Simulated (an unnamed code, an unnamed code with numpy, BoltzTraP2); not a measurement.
# Ca2Sn: Seebeck coefficient, 300 K against p-type doping, fitted and tested on a withheld row

System: Ca2Sn, 2 Ca and 1 Sn in the cell, space group Fm-3m. Cell as run: a = 5.282, b = 5.282, c = 5.282 Å, angles 60.0, 60.0, 60.0°, 3 atoms. From the study “Ca2Sn: band edges, effective masses and transport”.

Method: DFT PBEsol, scalar-relativistic, plane waves, PAW (unnamed code). Settings shared by all rows: cutoff 420 eV. Semilocal functionals usually give gaps that are too small, and light masses that are too light along with them. Spin–orbit coupling is left out, which can shift and split bands of the heavier elements.

Boltzmann transport in rigid bands with a constant relaxation time, without phonon drag. Mean of the diagonal.

Results; the value marked ? is withheld:

```tsv
p-type doping (cm⁻³)	Seebeck coefficient, 300 K (μV/K)
1.000e17	1055.0
1.000e18	861.7
3.000e18	767.1
1.000e19	663.3
3.000e19	568.6
1.000e20	464.8
3.000e20	369.9
1.000e21	?
```

Q: Choose a law, fit it, and give the withheld Seebeck coefficient, 300 K (p-type doping = 1.000e21 cm⁻³).

**Law.** For a non-degenerate semiconductor the Seebeck coefficient moves by (k/e) ln 10 = 198 μV/K for each decade of carriers, a straight line in log10 n. Only rows with |S| over 200 μV/K (a picked bound, near the onset of degeneracy) and past any maximum of |S| are used. In symbols, S = c0 + c1 log10 n, with Seebeck coefficient, 300 K in μV/K.

**Fit.** Least squares on 7 rows: the means are 18.9187 for log10 n and 678.629 for the value; the sums about the means are Sxx = 8.63634 and Sxy = -1704.39. So c1 = Sxy/Sxx = -197.351 and c0 = 678.629 − c1 × 18.9187 = 4412.26.

```tsv
p-type doping (cm⁻³)	log10 n	computed	fit	computed − fit
1.000e17	17	1055.0	1057.29	-2.29
1.000e18	18	861.7	859.94	1.76
3.000e18	18.477	767.1	765.81	1.29
1.000e19	19	663.3	662.59	0.71
3.000e19	19.477	568.6	568.45	0.15
1.000e20	20	464.8	465.24	-0.44
3.000e20	20.477	369.9	371.10	-1.20
```

The slope is -197 μV/K a decade, 99 % of the non-degenerate 198.

**Prediction.** At p-type doping = 1.000e21 cm⁻³, log10 n = 21, so the law predicts 267.89 μV/K. The computed value is 265.2 μV/K, 2.69 below the prediction (1.0 % of it). The row lies beyond the fitted rows, so this is an extrapolation. The miss is 2 times the rms residual of the fit, 1.32.

Wall times in the study that this comes from, which may hold more runs than are used here (unnamed code, PBEsol, Ca2Sn, 3 atoms, cutoff 420 eV), all on 2 threads of Arm Neoverse V2, shared host:

| run | k-mesh | dense mesh | runs | wall time |
| --- | --- | --- | --- | --- |
| SCF | 4×4×4 | – | 1 | 0.66 s |
| cell relaxation | 6×6×6 | – | 2 | 2.2 to 4.2 s each |
| SCF, dense-mesh levels and bands, from a saved state | 6×6×6 | 14×14×14 | 1 | 5.9 s |
| SCF and states at listed k-points, from a saved state | 6×6×6 | – | 3 | 1.7 to 7 s each |

[Launcher and loader lines and one remark on files are left out of these logs.]

[Logs are printed without paths, hosts, clocks, repeated set-up lines and the standing remarks that a program may print on its own settings, such as how far it seeks lower states.]

[Hosts, paths, dates, database ids (printed as entryN), source tags and the programs' standing remarks are cut or masked in the printed files.]
